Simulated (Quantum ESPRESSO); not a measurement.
# Monolayer H-MoS2: surface electronic structure, part 10 of 10

How far below the vacuum do the levels of monolayer H-MoS2 lie, and where along the normal do they sit?

What experiments report for this system:
- Band energy, valence band maximum at K above that at Gamma: 0.16 eV (scanning tunnelling spectroscopy; monolayer grown on HOPG; 77 K; Difference of STS thresholds assigned to K and Gamma; monolayer on graphite). “Determination of band alignment in the single-layer MoS2/WSe2 heterojunction”, 2015, pmc:4518320.
- Spin–orbit splitting, valence band splitting at K: 144 meV (ARPES, EDC fit, hv=31 eV; MBE-grown epitaxial monolayer islands on graphene/Ir(111); 20 K; From a fit to the energy distribution curve at K; supported on graphene/Ir(111)). “Narrow photoluminescence peak of epitaxial MoS2 on graphene/Ir(111)”, 2018, arxiv:1809.01886.
- Work function, bare monolayer, from secondary electron cutoff: 4.5 eV (UPS secondary electron cutoff; CVD monolayer on sapphire, annealed in vacuum; CVD monolayer on sapphire, annealed at 300 °C; work function depends on doping and residual contamination). “Type‐I Energy Level Alignment at the PTCDA—Monolayer MoS2 Interface Promotes Resonance Energy Transfer and Luminescence Enhancement”, 2021, pmc:8224443.

Quantum ESPRESSO 7.5; DFT, PBE, plane waves, ultrasoft GBRV pseudopotentials, scalar-relativistic (the session's first sound run).

So far. Step 2 (The crystal that the slab is cut from: self-consistent …): At this level the gap is 0.96 eV on the k-mesh of the self-consistent run, which can miss the band edges.

### 12. With spin–orbit coupling

Level of this step: DFT, PBE, plane waves, norm-conserving PseudoDojo pseudopotentials, with spin-orbit coupling (Quantum ESPRESSO).

The bands are solved at chosen points on the fixed potential.

Input file bands.in:

```
&control
  calculation = 'bands'
  prefix = 'pes'
  outdir = './tmp'
  pseudo_dir = './pp'
  verbosity = 'high'
/
&system
  ibrav = 0
  nat = 3
  ntyp = 2
  ecutwfc = 80.0
  ecutrho = 320.0
  occupations = 'smearing'
  nbnd = 42
  smearing = 'fd'
  degauss = 0.00147
  noncolin = .true.
  lspinorb = .true.
/
&electrons
  conv_thr = 3e-09
  mixing_beta = 0.3
  electron_maxstep = 120
  mixing_mode = 'local-TF'
  diago_full_acc = .true.
/
ATOMIC_SPECIES
S 32.0600 S.upf
Mo 95.9500 Mo.upf
CELL_PARAMETERS angstrom
 3.152601260 0.000000000 0.000000000
 -1.576300630 2.730232780 0.000000000
 0.000000000 0.000000000 18.081150000
ATOMIC_POSITIONS crystal
S 0.000000000 0.000000000 0.586607180
Mo 0.666666670 0.333333330 0.499942170
S 0.000000000 0.000000000 0.413280580
K_POINTS crystal
61
 0.33333333 0.33333333 0.00000000 1
 0.31666667 0.31666667 0.00000000 1
 0.30000000 0.30000000 0.00000000 1
 0.28333333 0.28333333 0.00000000 1
 0.26666667 0.26666667 0.00000000 1
 0.25000000 0.25000000 0.00000000 1
 ! [... 53 more points ...]
 0.34166667 0.31666667 0.00000000 1
 0.33333333 0.33333333 0.00000000 1
```

On the command line:

```console
OMP_NUM_THREADS=1 mpirun -n 8 pw.x -nk 8 -in bands.in > bands.out
```

Output:

```text
[banner, memory and clock lines left out]
Program PWSCF v.7.5 starts

          URL

     Atomic positions and unit cell read from directory:
     ./tmp/pes.save/

     Message from routine setup:
     using ibrav=0 with symmetry is DISCOURAGED, use correct ibrav instead

     G-vector sticks info

     bravais-lattice index     =            0
     lattice parameter (alat)  =       5.9576  a.u.
     unit-cell volume          =    1050.2468 (a.u.)^3
     number of atoms/cell      =            3
     number of atomic types    =            2
     number of electrons       =        26.00
     number of Kohn-Sham states=           42
     kinetic-energy cutoff     =      80.0000  Ry
     charge density cutoff     =     320.0000  Ry
     Exchange-correlation= PBE
                           (   1   4   3   4   0   0   0)
     Non magnetic calculation with spin-orbit

     celldm(1)=   5.957553  celldm(2)=   0.000000  celldm(3)=   0.000000
     celldm(4)=   0.000000  celldm(5)=   0.000000  celldm(6)=   0.000000

     crystal axes: (cart. coord. in units of alat)
               a(1) = (   1.000000   0.000000   0.000000 )
               a(2) = (  -0.500000   0.866025   0.000000 )
               a(3) = (   0.000000   0.000000   5.735311 )

     reciprocal axes: (cart. coord. in units 2 pi/alat)
               b(1) = (  1.000000  0.577350 -0.000000 )
               b(2) = (  0.000000  1.154701  0.000000 )
               b(3) = (  0.000000 -0.000000  0.174358 )

     PseudoPot. # 1 for S  read from file:
     ./pp/S.upf
     Pseudo is Norm-conserving + core correction, Zval =  6.0
     Generated using ONCVPSP code by D. R. Hamann
     Using radial grid of 1146 points, 10 beta functions with:
                l(1) =   0
                l(2) =   0
                l(3) =   1
                l(4) =   1
                l(5) =   1
                l(6) =   1
                l(7) =   2
                l(8) =   2
                l(9) =   2
               l(10) =   2

     PseudoPot. # 2 for Mo read from file:
     ./pp/Mo.upf
     Pseudo is Norm-conserving + core correction, Zval = 14.0
     Generated using ONCVPSP code by D. R. Hamann
     Using radial grid of 1640 points, 10 beta functions with:
                l(1) =   0
                l(2) =   0
                l(3) =   1
                l(4) =   1
                l(5) =   1
                l(6) =   1
                l(7) =   2
                l(8) =   2
                l(9) =   2
               l(10) =   2

     atomic species   valence    mass     pseudopotential
     S                 6.00    32.06000     S ( 1.00)
     Mo               14.00    95.95000     Mo( 1.00)

      6 Sym. Ops. (no inversion) found

                                    s                        frac. trans.

      isym =  1     identity

 cryst.   s( 1) = (     1          0          0      )
                  (     0          1          0      )
                  (     0          0          1      )

 cart.    s( 1) = (  1.0000000  0.0000000  0.0000000 )
                  (  0.0000000  1.0000000  0.0000000 )
                  (  0.0000000  0.0000000  1.0000000 )

      isym =  2     120 deg rotation - cryst. axis [0,0,1]

 cryst.   s( 2) = (     0          1          0      )
                  (    -1         -1          0      )
                  (     0          0          1      )

 cart.    s( 2) = ( -0.5000000 -0.8660254  0.0000000 )
                  (  0.8660254 -0.5000000  0.0000000 )
                  (  0.0000000  0.0000000  1.0000000 )

      isym =  3     120 deg rotation - cryst. axis [0,0,-1]

 cryst.   s( 3) = (    -1         -1          0      )
                  (     1          0          0      )
                  (     0          0          1      )

 cart.    s( 3) = ( -0.5000000  0.8660254  0.0000000 )
                  ( -0.8660254 -0.5000000  0.0000000 )
                  (  0.0000000  0.0000000  1.0000000 )

      isym =  4     inv. 180 deg rotation - cart. axis [1,0,0]

 cryst.   s( 4) = (    -1          0          0      )
                  (     1          1          0      )
                  (     0          0          1      )

 cart.    s( 4) = ( -1.0000000  0.0000000  0.0000000 )
                  (  0.0000000  1.0000000  0.0000000 )
                  (  0.0000000  0.0000000  1.0000000 )

      isym =  5     inv. 180 deg rotation - cryst. axis [0,1,0]

 cryst.   s( 5) = (     1          1          0      )
                  (     0         -1          0      )
                  (     0          0          1      )

 cart.    s( 5) = (  0.5000000  0.8660254  0.0000000 )
                  (  0.8660254 -0.5000000  0.0000000 )
                  (  0.0000000  0.0000000  1.0000000 )

      isym =  6     inv. 180 deg rotation - cryst. axis [1,1,0]

 cryst.   s( 6) = (     0         -1          0      )
                  (    -1          0          0      )
                  (     0          0          1      )

 cart.    s( 6) = (  0.5000000 -0.8660254  0.0000000 )
                  ( -0.8660254 -0.5000000  0.0000000 )
                  (  0.0000000  0.0000000  1.0000000 )

   Cartesian axes

     site n.     atom                  positions (alat units)
         1        S      tau(   1) = (   0.0000000   0.0000000   3.3643749  )
         2        Mo     tau(   2) = (   0.5000000   0.2886751   2.8673240  )
         3        S      tau(   3) = (   0.0000000   0.0000000   2.3702928  )

   Crystallographic axes

     site n.     atom                  positions (cryst. coord.)
         1        S      tau(   1) = (  0.0000000  0.0000000  0.5866072  )
         2        Mo     tau(   2) = (  0.6666667  0.3333333  0.4999422  )
         3        S      tau(   3) = (  0.0000000  0.0000000  0.4132806  )

     number of k points=    61  Fermi-Dirac smearing, width (Ry)=  0.0015
                       cart. coord. in units 2pi/alat
        k(    1) = (   0.3333333   0.5773503   0.0000000), wk =   0.0163934
        k(    2) = (   0.3166667   0.5484828   0.0000000), wk =   0.0163934
        k(    3) = (   0.3000000   0.5196152   0.0000000), wk =   0.0163934
        k(    4) = (   0.2833333   0.4907477   0.0000000), wk =   0.0163934
        k(    5) = (   0.2666667   0.4618802   0.0000000), wk =   0.0163934
        k(    6) = (   0.2500000   0.4330127   0.0000000), wk =   0.0163934
        k(    7) = (   0.2333333   0.4041452   0.0000000), wk =   0.0163934
        k(    8) = (   0.2166667   0.3752777   0.0000000), wk =   0.0163934
        k(    9) = (   0.2000000   0.3464102   0.0000000), wk =   0.0163934
        k(   10) = (   0.1833333   0.3175426   0.0000000), wk =   0.0163934
        k(   11) = (   0.1666667   0.2886751   0.0000000), wk =   0.0163934
        k(   12) = (   0.1500000   0.2598076   0.0000000), wk =   0.0163934
        k(   13) = (   0.1333333   0.2309401   0.0000000), wk =   0.0163934
        k(   14) = (   0.1166667   0.2020726   0.0000000), wk =   0.0163934
        k(   15) = (   0.1000000   0.1732051   0.0000000), wk =   0.0163934
        k(   16) = (   0.0833333   0.1443376   0.0000000), wk =   0.0163934
[...]
cryst. coord.
[...]
k(   54) = (   0.3916667   0.2166667   0.0000000), wk =   0.0163934
        k(   55) = (   0.3833333   0.2333333   0.0000000), wk =   0.0163934
        k(   56) = (   0.3750000   0.2500000   0.0000000), wk =   0.0163934
        k(   57) = (   0.3666667   0.2666667   0.0000000), wk =   0.0163934
        k(   58) = (   0.3583333   0.2833333   0.0000000), wk =   0.0163934
        k(   59) = (   0.3500000   0.3000000   0.0000000), wk =   0.0163934
        k(   60) = (   0.3416667   0.3166667   0.0000000), wk =   0.0163934
        k(   61) = (   0.3333333   0.3333333   0.0000000), wk =   0.0163934

     Dense  grid:   101355 G-vectors     FFT dimensions: (  36,  36, 200)

     Dynamical RAM for                 wfc:      16.27 MB

     Dynamical RAM for     wfc (w. buffer):      16.27 MB

     Dynamical RAM for           str. fact:       3.09 MB

     Dynamical RAM for           local pot:       0.00 MB

     Dynamical RAM for          nlocal pot:      19.75 MB

     Dynamical RAM for                qrad:       7.52 MB

     Dynamical RAM for          rho,v,vnew:      42.29 MB

     Dynamical RAM for           G-vectors:       6.57 MB

     Dynamical RAM for          h,s,v(r/c):       0.32 MB

     Dynamical RAM for          <psi|beta>:       0.13 MB

     Dynamical RAM for                 psi:      32.53 MB

     Dynamical RAM for                hpsi:      32.53 MB

     Dynamical RAM for      wfcinit/wfcrot:      24.44 MB

     The potential is recalculated from file :
     ./tmp/pes.save/charge-density

     Starting wfcs are   36 randomized atomic wfcs +    6 random wfcs

     Band Structure Calculation
     Davidson diagonalization with overlap

     Computing kpt #:     1  of     8 on this pool

     Computing kpt #:     2  of     8 on this pool

     Computing kpt #:     3  of     8 on this pool

     Computing kpt #:     4  of     8 on this pool

     Computing kpt #:     5  of     8 on this pool

     Computing kpt #:     6  of     8 on this pool

     Computing kpt #:     7  of     8 on this pool

     Computing kpt #:     8  of     8 on this pool

     ethr =  1.15E-11,  avg # of iterations = 57.0

     End of band structure calculation

          k = 0.3333 0.5774 0.0000 ( 12666 PWs)   bands (ev):

   -61.0886 -61.0886 -37.0094 -36.9842 -34.6043 -34.5526 -34.4895 -34.4730
   -12.2918 -12.2333 -12.2293 -12.2272  -5.8231  -5.8161  -4.9984  -4.9630
    -4.4812  -4.4221  -3.8941  -3.8752  -3.2716  -3.2216  -2.5435  -2.5202
    -0.3966  -0.2506   1.4547   1.4574   2.6965   2.7289   3.2335   3.3758
     4.6537   4.7374   6.9151   7.0354   7.2713   7.2744   9.2748   9.2830
    10.1603  10.1894

          k = 0.3167 0.5485 0.0000 ( 12642 PWs)   bands (ev):

   -61.0888 -61.0888 -37.0088 -36.9839 -34.6040 -34.5539 -34.4869 -34.4718
   -12.3024 -12.2392 -12.2384 -12.2349  -5.8038  -5.7967  -5.0839  -5.0489
    -4.3880  -4.3336  -3.8707  -3.8570  -3.2976  -3.2510  -2.5090  -2.4896
    -0.4252  -0.2828   1.4912   1.4925   2.7087   2.7397   3.1992   3.3407
     4.6337   4.7159   6.8729   6.9637   7.3666   7.3991   9.2291   9.2371
    10.0687  10.0961

          k = 0.3000 0.5196 0.0000 ( 12644 PWs)   bands (ev):

   -61.0894 -61.0894 -37.0069 -36.9828 -34.6023 -34.5565 -34.4805 -34.4685
   -12.3366 -12.2751 -12.2566 -12.2524  -5.7441  -5.7365  -5.2351  -5.2051
    -4.2085  -4.1649  -3.8075  -3.8050  -3.3665  -3.3264  -2.4153  -2.4041
    -0.5074  -0.3736   1.5835   1.5941   2.7373   2.7632   3.0968   3.2339
     4.5810   4.6584   6.8574   6.9238   7.5428   7.5988   9.0920   9.0993
     9.8275   9.8480

          k = 0.2833 0.4907 0.0000 ( 12646 PWs)   bands (ev):

   -61.0904 -61.0904 -37.0036 -36.9807 -34.5986 -34.5583 -34.4720 -34.4637
[...]
9.5200   9.5294

          k = 0.2667 0.4619 0.0000 ( 12656 PWs)   bands (ev):

[...]
9.2227   9.2293

          k = 0.2500 0.4330 0.0000 ( 12670 PWs)   bands (ev):

[...]
9.0191   9.0491

          k = 0.2333 0.4041 0.0000 ( 12677 PWs)   bands (ev):

[...]
8.9478   8.9765

          k = 0.2167 0.3753 0.0000 ( 12695 PWs)   bands (ev):

[...]
8.7630   8.7662

          k = 0.2000 0.3464 0.0000 ( 12723 PWs)   bands (ev):

[...]
8.4598   8.4609

          k = 0.1833 0.3175 0.0000 ( 12729 PWs)   bands (ev):

[...]
8.4222   8.4418

          k = 0.1667 0.2887 0.0000 ( 12739 PWs)   bands (ev):

[...]
8.6573   8.6703

          k = 0.1500 0.2598 0.0000 ( 12719 PWs)   bands (ev):

[...]
8.7502   8.7504

          k = 0.1333 0.2309 0.0000 ( 12705 PWs)   bands (ev):

[...]
8.5633   8.5633

          k = 0.1167 0.2021 0.0000 ( 12733 PWs)   bands (ev):

[...]
8.3499   8.3516

          k = 0.1000 0.1732 0.0000 ( 12715 PWs)   bands (ev):

[...]
7.9021   7.9065

          k = 0.0833 0.1443 0.0000 ( 12749 PWs)   bands (ev):

[...]
7.4639   7.4676

[...]
k = 0.3917 0.4763 0.0000 ( 12662 PWs)   bands (ev):

[...]
9.4977   9.5377

          k = 0.3833 0.4907 0.0000 ( 12664 PWs)   bands (ev):

[...]
9.6332   9.6696

          k = 0.3750 0.5052 0.0000 ( 12666 PWs)   bands (ev):

[...]
9.7629   9.7963

          k = 0.3667 0.5196 0.0000 ( 12678 PWs)   bands (ev):

[...]
9.8836   9.9149

          k = 0.3583 0.5340 0.0000 ( 12680 PWs)   bands (ev):

[...]
9.9911  10.0209

          k = 0.3500 0.5485 0.0000 ( 12662 PWs)   bands (ev):

[...]
10.0789  10.1081

          k = 0.3417 0.5629 0.0000 ( 12664 PWs)   bands (ev):

[...]
-4.4561  -4.3992  -3.8856  -3.8686  -3.2778  -3.2287  -2.5354  -2.5131
    -0.4032  -0.2581   1.4640   1.4657   2.7002   2.7323   3.2255   3.3677
     4.6482   4.7316   6.8939   7.0002   7.3050   7.3222   9.2648   9.2730
    10.1386  10.1676

          k = 0.3333 0.5774 0.0000 ( 12666 PWs)   bands (ev):

   -61.0886 -61.0886 -37.0094 -36.9842 -34.6043 -34.5526 -34.4895 -34.4730
   -12.2918 -12.2333 -12.2293 -12.2272  -5.8231  -5.8161  -4.9984  -4.9630
    -4.4812  -4.4221  -3.8941  -3.8752  -3.2716  -3.2216  -2.5435  -2.5202
    -0.3966  -0.2506   1.4547   1.4574   2.6965   2.7289   3.2335   3.3758
     4.6537   4.7374   6.9151   7.0354   7.2713   7.2744   9.2748   9.2830
    10.1603  10.1894

     XML data file, pseudopotentials, collected wavefunctions

                                        0.00s GPU  (     483 calls)
```

The job ended after 5 min (8 MPI ranks of Arm Neoverse N1, shared host; 40 min of CPU time).

Numbers from this step:

```
gap on the path              : 1.705 eV
least direct gap on the path : 1.705 eV
valence top on path          : 0 eV
```

Electronic bands along the path, in eV, zero at the valence-band maximum; v1 is the highest filled band, c1 the lowest empty one:

| point | v4 | v3 | v2 | v1 | c1 | c2 | c3 | c4 |
| --- | --- | --- | --- | --- | --- | --- | --- | --- |
| K | -2.29 | -2.27 | -0.15 | 0.00 | 1.71 | 1.71 | 2.95 | 2.98 |
| halfway | -1.15 | -1.11 | -0.91 | -0.83 | 1.82 | 1.89 | 2.46 | 2.47 |
| Γ | -1.48 | -1.48 | -0.15 | -0.15 | 2.73 | 2.73 | 2.81 | 2.81 |
| halfway | -1.43 | -1.43 | -0.83 | -0.83 | 2.09 | 2.09 | 2.35 | 2.35 |
| M | -0.98 | -0.98 | -0.71 | -0.71 | 2.27 | 2.27 | 2.78 | 2.78 |
| halfway | -2.01 | -2.00 | -0.43 | -0.32 | 2.14 | 2.19 | 2.99 | 3.14 |
| K | -2.29 | -2.27 | -0.15 | 0.00 | 1.71 | 1.71 | 2.95 | 2.98 |

On this path the gap is direct, 1.71 eV, with the valence top at K and the conduction bottom at K.

### 13. Summary of results

| Property | Result |
| --- | --- |
| ionisation potential | 5.92 eV |
| electron affinity (Kohn–Sham) | 4.14 eV |

What this shows: The valence top of monolayer H-MoS2 lies 5.92 eV below the vacuum and the lowest empty level 4.14 eV without spin–orbit coupling (5.84 and 4.13 eV with it). The gap on the path is direct at K; with spin–orbit coupling it is direct at K, 1.71 eV. The scalar-relativistic gap is 0.83 eV wider than in the crystal as given, the usual direction, since the bands that disperse along the stacking narrow in few sheets; relaxation of the sheet may add to it. At 21.2 eV the valence spectrum has its highest listed peaks within 10.7 eV at 0.8 eV (Mo 4d), 1.9 eV (Mo 4d), 3.2 eV (Mo 4d), 3.9 eV (Mo 4d) and 5.1 eV (Mo 4d). At 1486.7 eV the valence spectrum has its highest listed peaks within 13 eV at 0.8 eV (Mo 4d), 1.9 eV (Mo 4d), 3.2 eV (Mo 4d), 3.9 eV (mixed, Mo 4d leading) and 12.2 eV (S 3s). The shell named is the one with most of the intensity, cross sections included, not always the one with most states there. In the main run, from 1486.7 eV towards hard X-rays the S 3s share grows by 34 points, as its cross section falls more slowly with photon energy than those of the shells it gains on. Against experiment, the valence top at K less that at Γ, with spin–orbit coupling, is 0.15 eV here and 0.16 eV measured (“Determination of band alignment in the single-layer MoS2/WSe2 heterojunction”, 2015, pmc:4518320), alike to 0.05 eV. Against experiment, the spin–orbit splitting of the valence top at K is 0.15 eV here and 0.14 eV measured (“Narrow photoluminescence peak of epitaxial MoS2 on graphene/Ir(111)”, 2018, arxiv:1809.01886), alike to 0.05 eV. The measured sheets lay on substrates, which the free-standing cell leaves out. The affinity uses the Kohn–Sham gap, which is too small, so the true affinity is lower and the true ionisation potential usually higher.

[Logs are printed without paths, hosts, clocks, repeated set-up lines and the standing remarks that a program may print on its own settings, such as how far it seeks lower states.]

[Hosts, paths, dates, database ids (printed as entryN), source tags and the programs' standing remarks are cut or masked in the printed files.]

[Maps of the electrostatic potential energy from the unnamed code leave out the sawtooth potential of an applied field or a dipole correction, so their vacuum need not be flat; work functions include it.]
